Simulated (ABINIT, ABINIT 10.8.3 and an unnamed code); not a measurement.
# SnSe2 (P-3m1): one GW calculation in two programs

Wanted: a cross-check of GW on SnSe2 (P-3m1) between programs and kinds of potentials.

Calculated with ABINIT 10.8.3 and the unnamed code; PBE and many-body steps on it, plane waves.

### 1. Starting point

Symmetry: P-3m1, No. 164, trigonal system. Conventional cell: a = 3.811 Å, b = 3.811 Å, c = 6.136 Å, α = 90.00°, β = 90.00°, γ = 120.00°. Nearest to Sn lie 6 Se at 2.68 Å. Nearest to Se lie 3 Sn at 2.68 Å. Farther neighbours and most contacts between anions are not listed.

The cell and positions come from the Crystallography Open Database and are kept as given unless a step says otherwise.

### 2. Empty states on the mesh, 3×3×2 mesh, 582 bands

This step: ABINIT 10.8.3; DFT, PBE, plane waves, norm-conserving pseudopotentials.

The sums over transitions need many empty states on a uniform mesh; this step solves for them.

Input file run.abi:

```
acell 3*1.0 Angstrom
rprim 
  3.810999999987 0.000000000003 0.000000000000
  -1.905499999996 3.300422813810 0.000000000000
  0.000000000000 0.000000000000 6.136000000000
ntypat 2
znucl 50 34
natom 3
typat 1 2 2
xred 
  0.000000000000 0.000000000000 0.000000000000
  0.333333333333 0.666666666667 0.249000000000
  0.666666666667 0.333333333333 0.751000000000
pp_dirpath "pseudos"
pseudos "Sn.upf, Se.upf"
ecut 48
ngkpt 3 3 2
nshiftk 1
shiftk 0 0 0
kptopt 1
chksymbreak 0
iscf -2
irdden 1
istwfk *1
nband 582
nbdbuf 52
tolwfr 1e-09
nstep 60
prtvol 0
indata_prefix "in"
outdata_prefix "out"
tmpdata_prefix "tmp"
```

Command:

```bash
OMP_NUM_THREADS=1 mpirun -n 4 abinit run.abi > log
```

Numbers of over 12 decimals in the logs are rounded to 6 here.

The log of the run:

```text
.Version 10.8.3 of ABINIT. v10.8.2 released Aug 2026.

 Symmetries : space group P-3 m 1 (#164); Bravais hP (primitive hexag.)
[... echo of the input left out ...]
== DATASET  1 ==================================================================
-   mpi_nproc: 4, omp_nthreads: 1 (-1 if OMP is not activated)

--- !DatasetInfo
iteration_state: {dtset: 1, }
dimensions: {natom: 3, nkpt: 6, mband: 582, nsppol: 1, nspinor: 1, nspden: 1, mpw: 8305, }
cutoff_energies: {ecut:  48.0, pawecutdg:  -1.0, }
[...]
7.39836    7.39837    7.42082    7.42083    7.44429    7.44429    7.47015    7.49919
   7.51970    7.52100    7.52111    7.53902    7.53989    7.55459    7.55527    7.55979
   7.56268    7.56476    7.58445    7.61740    7.61889    7.63468
 prteigrs : prtvol=0 or 1, do not print more k-points.

== END DATASET(S) ==============================================================
================================================================================

 -outvars: echo values of variables after computation  --------
            nband         582
             nkpt           6
          spgroup         164
 [... the other variables as echoed above ...]

 Calculation completed.
```

Wall time 14 min (4 MPI ranks of Arm Neoverse V1, shared host); peak memory 0.89 GiB; 57 min of CPU time.

Numbers from this step:

```yaml
gap: 1.100 eV
k_of_the_valence_top: 0, 0, 0
k_of_the_conduction_bottom: 0, 0, 0
least_direct_gap: 1.100 eV
k_points_computed: 6
lowest_point_of_the_top_converged_band_above_the_valence_top: 186.9134 eV
```

On this mesh the gap is 1.100 eV.

The density comes from a self-consistent run that is not shown.

### 3. Screening, 3×3×2 mesh, 237 bands, screening to 176.9 eV

The RPA dielectric matrix is built and inverted for each q.

This step: RPA screening on PBE, plane waves, norm-conserving pseudopotentials.

run.abi: that of step 2 with these lines changed.

```diff
@@ -21,10 +21,11 @@
 chksymbreak 0
-iscf -2
-irdden 1
 istwfk *1
-nband 582
-nbdbuf 52
-tolwfr 1e-09
-nstep 60
-prtvol 0
+occopt 1
+irdwfk 1
+optdriver 3
+nband 237
+ecuteps 6.5
+inclvkb 2
+awtr 1
+symchi 1
 indata_prefix "in"
```

The log of the run:

```text
.Version 10.8.3 of ABINIT. v10.8.2 released Aug 2026.

 Symmetries : space group P-3 m 1 (#164); Bravais hP (primitive hexag.)
[... echo of the input left out ...]
== DATASET  1 ==================================================================
-   mpi_nproc: 4, omp_nthreads: 1 (-1 if OMP is not activated)

--- !DatasetInfo
iteration_state: {dtset: 1, }
dimensions: {natom: 3, nkpt: 6, mband: 237, nsppol: 1, nspinor: 1, nspden: 1, mpw: 8305, }
cutoff_energies: {ecut:  48.0, pawecutdg:  -1.0, }
electrons: {nelect:   7.00000000E+01, charge:   0.00000000E+00, occopt:   1.00000000E+00, tsmear:   1.00000000E-02, }

 SCREENING: Calculation of the susceptibility and dielectric matrices

 Based on a program developped by R.W. Godby, V. Olevano, G. Onida, and L. Reining.
 Incorporated in ABINIT by V. Olevano, G.-M. Rignanese, and M. Torrent.
.Using double precision arithmetic ; gwpc =  8

[... cell and pseudopotentials left out ...]
--------------------------------------------------------------------------------

 ==== K-mesh for the wavefunctions ====
 Number of points in the irreducible wedge :     6
[... list of points left out ...]
 Together with 12 symmetry operations and time-reversal symmetry
 yields    18 points in the full Brillouin Zone.

 ==== Q-mesh for the screening function ====
 Number of points in the irreducible wedge :     6
[... list of points left out ...]
 Together with 12 symmetry operations and time-reversal symmetry
 yields    18 points in the full Brillouin Zone.

 setmesh: FFT mesh size selected  =    27x   27x   50
          total number of points  =        36450

 vcoul_init : cutoff-mode = AUXILIARY_FUNCTION
 q-points for optical limit:   1
     1)      0.000010    0.000020    0.000030

- screening: taking advantage of time-reversal symmetry
- Maximum band index for partially occupied states nbvw = 35
- Remaining bands to be divided among processors   nbcw = 202
- Number of bands treated by each node ~50

 Number of electrons calculated from density =   70.0000; Expected =   70.0000
 average of density, n =  0.134403
 r_s =    1.2111
 omega_plasma =   35.3638 [eV]

 calculating chi0 at frequencies [eV] :
  1    0.000000E+00    0.000000E+00
  2    0.000000E+00    3.536384E+01

--------------------------------------------------------------------------------
  q-point number  1        q = ( 0.000000, 0.000000, 0.000000) [r.l.u.]
--------------------------------------------------------------------------------
[... chi0 elements left out ...]
 For q-point:  0.000010 0.000020 0.000030
  dielectric constant =  19.5683
  dielectric constant without local fields =  22.2856

  Average fulfillment of the sum rule on Im[epsilon] for q-point    1 :     51.59  [%]
[... wings left out ...]
  q-point number  2        q = ( 0.333333, 0.000000, 0.000000) [r.l.u.]
--------------------------------------------------------------------------------
[... chi0 elements left out ...]
  Average fulfillment of the sum rule on Im[epsilon] for q-point    2 :     54.41  [%]

 [... 4 further q-points ...]
```

Run time: 2.3 min. Hardware: 4 MPI ranks; peak memory 1.8 GiB.

Numbers from this step:

```
ε∞ with local fields, on this mesh, along the program's q direction : 19.57
the same without local fields                                       : 22.29
plasma frequency                                                    : 35.36 eV
plane waves in the screening matrix                                 : 391
```

Local fields lower ε∞ by 12 %. On a Γ-centred mesh this coarse the value itself is usually too large, while a short band sum pulls it down.

### 4. ABINIT, norm-conserving, Godby-Needs plasmon pole

The self-energy is evaluated for the states that the input lists, and the levels follow from it, in one-shot runs by the linearised quasiparticle equation.

This step: G0W0 on PBE, plane waves, norm-conserving pseudopotentials.

run.abi: that of step 3 with these lines changed.

```diff
@@ -24,8 +24,15 @@
 irdwfk 1
-optdriver 3
+optdriver 4
 nband 237
+gwcalctyp 0
+ecutsigx 48
+symsigma 1
+nkptgw 1
+kptgw 
+  0.0000000000 0.0000000000 0.0000000000
+bdgw 
+  33 37
 ecuteps 6.5
-inclvkb 2
-awtr 1
-symchi 1
+irdscr 1
+ppmodel 1
 indata_prefix "in"
```

The log of the run:

```text
.Version 10.8.3 of ABINIT. v10.8.2 released Aug 2026.

 Symmetries : space group P-3 m 1 (#164); Bravais hP (primitive hexag.)
[... echo of the input left out ...]
== DATASET  1 ==================================================================
-   mpi_nproc: 4, omp_nthreads: 1 (-1 if OMP is not activated)

--- !DatasetInfo
iteration_state: {dtset: 1, }
dimensions: {natom: 3, nkpt: 6, mband: 237, nsppol: 1, nspinor: 1, nspden: 1, mpw: 8305, }
cutoff_energies: {ecut:  48.0, pawecutdg:  -1.0, }
electrons: {nelect:   7.00000000E+01, charge:   0.00000000E+00, occopt:   1.00000000E+00, tsmear:   1.00000000E-02, }

 SIGMA: Calculation of the GW corrections

 Based on a program developped by R.W. Godby, V. Olevano, G. Onida, and L. Reining.
 Incorporated in ABINIT by V. Olevano, G.-M. Rignanese, and M. Torrent.
.Using double precision arithmetic ; gwpc =  8

[... cell and pseudopotentials left out ...]
--------------------------------------------------------------------------------

 ==== K-mesh for the wavefunctions ====
 Number of points in the irreducible wedge :     6
[... list of points left out ...]
 Together with 12 symmetry operations and time-reversal symmetry
 yields    18 points in the full Brillouin Zone.

 ==== Q-mesh for screening function ====
 Number of points in the irreducible wedge :     6
[... list of points left out ...]
 Together with 12 symmetry operations and time-reversal symmetry
 yields    18 points in the full Brillouin Zone.

 vcoul_init : cutoff-mode = AUXILIARY_FUNCTION
 q-points for optical limit:   1
     1)      0.000010    0.000020    0.000030
 setmesh: FFT mesh size selected  =    40x   40x   75
          total number of points  =       120000

 Number of electrons calculated from density =   70.0000; Expected =   70.0000
 average of density, n =  0.134403
 r_s =    1.2111
 omega_plasma =   35.3638 [eV]

 === KS Band Gaps ===
  >>>> For spin  1
   Minimum direct gap =   1.0998 [eV], located at k-point      :   0.0000  0.0000  0.0000
   Fundamental gap    =   1.0998 [eV], Top of valence bands at :   0.0000  0.0000  0.0000
                                       Bottom of conduction at :   0.0000  0.0000  0.0000
 SIGMA fundamental parameters:
 PLASMON POLE MODEL  1
 number of plane-waves for SigmaX                 8305
 number of plane-waves for SigmaC and W            391
 number of plane-waves for wavefunctions          8305
 number of bands                                   237
 number of independent spin polarizations            1
 number of spinorial components                      1
 number of k-points in IBZ                           6
 number of q-points in IBZ                           6
 number of symmetry operations                      12
 number of k-points in BZ                           18
 number of q-points in BZ                           18
 number of frequencies for dSigma/dE                 9
 frequency step for dSigma/dE [eV]                0.25
 number of omega for Sigma on real axis              0
 max omega for Sigma on real axis  [eV]           0.00
 zcut for avoiding poles [eV]                     0.10

 EPSILON^-1 parameters (SCR file):
 dimension of the eps^-1 matrix on file            391
 dimension of the eps^-1 matrix used               391
 number of plane-waves for wavefunctions          8305
 number of bands                                   237
 number of q-points in IBZ                           6
 number of frequencies                               2
 number of real frequencies                          1
 number of imag frequencies                          1

 matrix elements of self-energy operator (all in [eV])

 Perturbative Calculation

--- !SelfEnergy_ee
iteration_state: {dtset: 1, }
kpoint     : [   0.000,    0.000,    0.000, ]
spin       : 1
KS_gap     :    1.100
QP_gap     :    1.701
Delta_QP_KS:    0.601
data: !SigmaeeData |
     Band     E0 <VxcDFT>   SigX SigC(E0)      Z dSigC/dE  Sig(E)    E-E0       E
       33   5.249 -14.622 -16.811   1.734   0.789  -0.268 -14.981  -0.359   4.890
       34   5.249 -14.622 -16.811   1.734   0.789  -0.268 -14.981  -0.359   4.890
       35   5.637 -14.683 -16.739   1.591   0.792  -0.263 -15.051  -0.368   5.269
       36   6.737 -13.871 -10.050  -3.534   0.809  -0.237 -13.639   0.233   6.969
       37   8.603 -11.502  -7.047  -4.289   0.814  -0.229 -11.368   0.135   8.738

== END DATASET(S) ==============================================================
================================================================================

 -outvars: echo values of variables after computation  --------
           etotal      0.0000000000E+00
            nband         237
             nkpt           6
          spgroup         164
 [... the other variables as echoed above ...]

 Calculation completed.
```

Wall time 18 s (4 MPI ranks); peak memory 1.4 GiB.

This step gave:

* G0W0 gap on the points computed: 1.700 eV
* starting gap on the mesh: 1.100 eV
* k of the valence top: 0, 0, 0
* k of the conduction bottom: 0, 0, 0
* Z at the valence top: 0.792
* Z at the conduction bottom: 0.809
* least direct G0W0 gap on the computed points: 1.700 eV

The gap on the mesh goes from 1.10 eV to 1.70 eV, a correction of +0.60 eV.

### 5. Screening, 3×3×2 mesh, 237 bands, screening to 176.9 eV

This step: RPA screening on PBE, plane waves, norm-conserving pseudopotentials.

run.abi: that of step 4 with these lines changed.

```diff
@@ -24,15 +24,13 @@
 irdwfk 1
-optdriver 4
+optdriver 3
 nband 237
-gwcalctyp 0
-ecutsigx 48
-symsigma 1
-nkptgw 1
-kptgw 
-  0.0000000000 0.0000000000 0.0000000000
-bdgw 
-  33 37
 ecuteps 6.5
-irdscr 1
-ppmodel 1
+inclvkb 2
+awtr 1
+symchi 1
+gwcalctyp 2
+nfreqre 16
+freqremax 40 eV
+nfreqim 8
+spmeth 0
 indata_prefix "in"
```

The log of the run:

```text
.Version 10.8.3 of ABINIT. v10.8.2 released Aug 2026.

 Symmetries : space group P-3 m 1 (#164); Bravais hP (primitive hexag.)
[... echo of the input left out ...]
== DATASET  1 ==================================================================
-   mpi_nproc: 4, omp_nthreads: 1 (-1 if OMP is not activated)

--- !DatasetInfo
iteration_state: {dtset: 1, }
dimensions: {natom: 3, nkpt: 6, mband: 237, nsppol: 1, nspinor: 1, nspden: 1, mpw: 8305, }
cutoff_energies: {ecut:  48.0, pawecutdg:  -1.0, }
electrons: {nelect:   7.00000000E+01, charge:   0.00000000E+00, occopt:   1.00000000E+00, tsmear:   1.00000000E-02, }

 SCREENING: Calculation of the susceptibility and dielectric matrices

 Based on a program developped by R.W. Godby, V. Olevano, G. Onida, and L. Reining.
 Incorporated in ABINIT by V. Olevano, G.-M. Rignanese, and M. Torrent.
.Using double precision arithmetic ; gwpc =  8

[... cell and pseudopotentials left out ...]
--------------------------------------------------------------------------------

 ==== K-mesh for the wavefunctions ====
 Number of points in the irreducible wedge :     6
[... list of points left out ...]
 Together with 12 symmetry operations and time-reversal symmetry
 yields    18 points in the full Brillouin Zone.

 ==== Q-mesh for the screening function ====
 Number of points in the irreducible wedge :     6
[... list of points left out ...]
 Together with 12 symmetry operations and time-reversal symmetry
 yields    18 points in the full Brillouin Zone.

 setmesh: FFT mesh size selected  =    27x   27x   50
          total number of points  =        36450

 vcoul_init : cutoff-mode = AUXILIARY_FUNCTION
 q-points for optical limit:   1
     1)      0.000010    0.000020    0.000030

- screening: taking advantage of time-reversal symmetry
- Maximum band index for partially occupied states nbvw = 35
- Remaining bands to be divided among processors   nbcw = 202
- Number of bands treated by each node ~50

 Number of electrons calculated from density =   70.0000; Expected =   70.0000
 average of density, n =  0.134403
 r_s =    1.2111
 omega_plasma =   35.3638 [eV]

 calculating chi0 at frequencies [eV] :
  1    0.000000E+00    0.000000E+00
  2    2.666667E+00    0.000000E+00
  3    5.333333E+00    0.000000E+00
[...]
23    0.000000E+00    9.006554E+01
 24    0.000000E+00    1.268133E+02

--------------------------------------------------------------------------------
  q-point number  1        q = ( 0.000000, 0.000000, 0.000000) [r.l.u.]
--------------------------------------------------------------------------------
[... chi0 elements left out ...]
  [... further frequencies ...]

 No. of calculated frequencies >  15, stop printing
 For q-point:  0.000010 0.000020 0.000030
  dielectric constant =  19.5683
  dielectric constant without local fields =  22.2856

  Average fulfillment of the sum rule on Im[epsilon] for q-point    1 :     51.59  [%]
[... wings left out ...]
  q-point number  2        q = ( 0.333333, 0.000000, 0.000000) [r.l.u.]
--------------------------------------------------------------------------------
[... chi0 elements left out ...]
  [... further frequencies ...]

 No. of calculated frequencies >  15, stop printing
  Average fulfillment of the sum rule on Im[epsilon] for q-point    2 :     54.41  [%]

 [... 4 further q-points ...]
```

The job ended after 14 min (4 MPI ranks; peak memory 2 GiB).

Numbers from this step:

```
ε∞ with local fields, on this mesh, along the program's q direction : 19.57
the same without local fields                                       : 22.29
plasma frequency                                                    : 35.36 eV
plane waves in the screening matrix                                 : 391
```

(Continued in part 2 of 2.)

[Paths, hosts, dates, memory and timing lines, banners, echoed tables and standing remarks are left out of the program output.]

[Logs are printed without paths, hosts, clocks, repeated set-up lines and the standing remarks that a program may print on its own settings, such as how far it seeks lower states.]

[Runs of the session that timed out or met a known fault of the program may be left out.]

[Hosts, paths, dates, database ids (printed as entryN), source tags and the programs' standing remarks are cut or masked in the printed files.]

[G0W0 gaps are taken among the corrected bands and points alone; a level outside them can change the order at an edge.]

[Where the unnamed code stands beside ABINIT at settings called matched, ABINIT's density can come from a denser mesh and the files from another edition; pairs whose starting gaps differed by over 0.03 eV were left out, so agreement reads better than it is.]
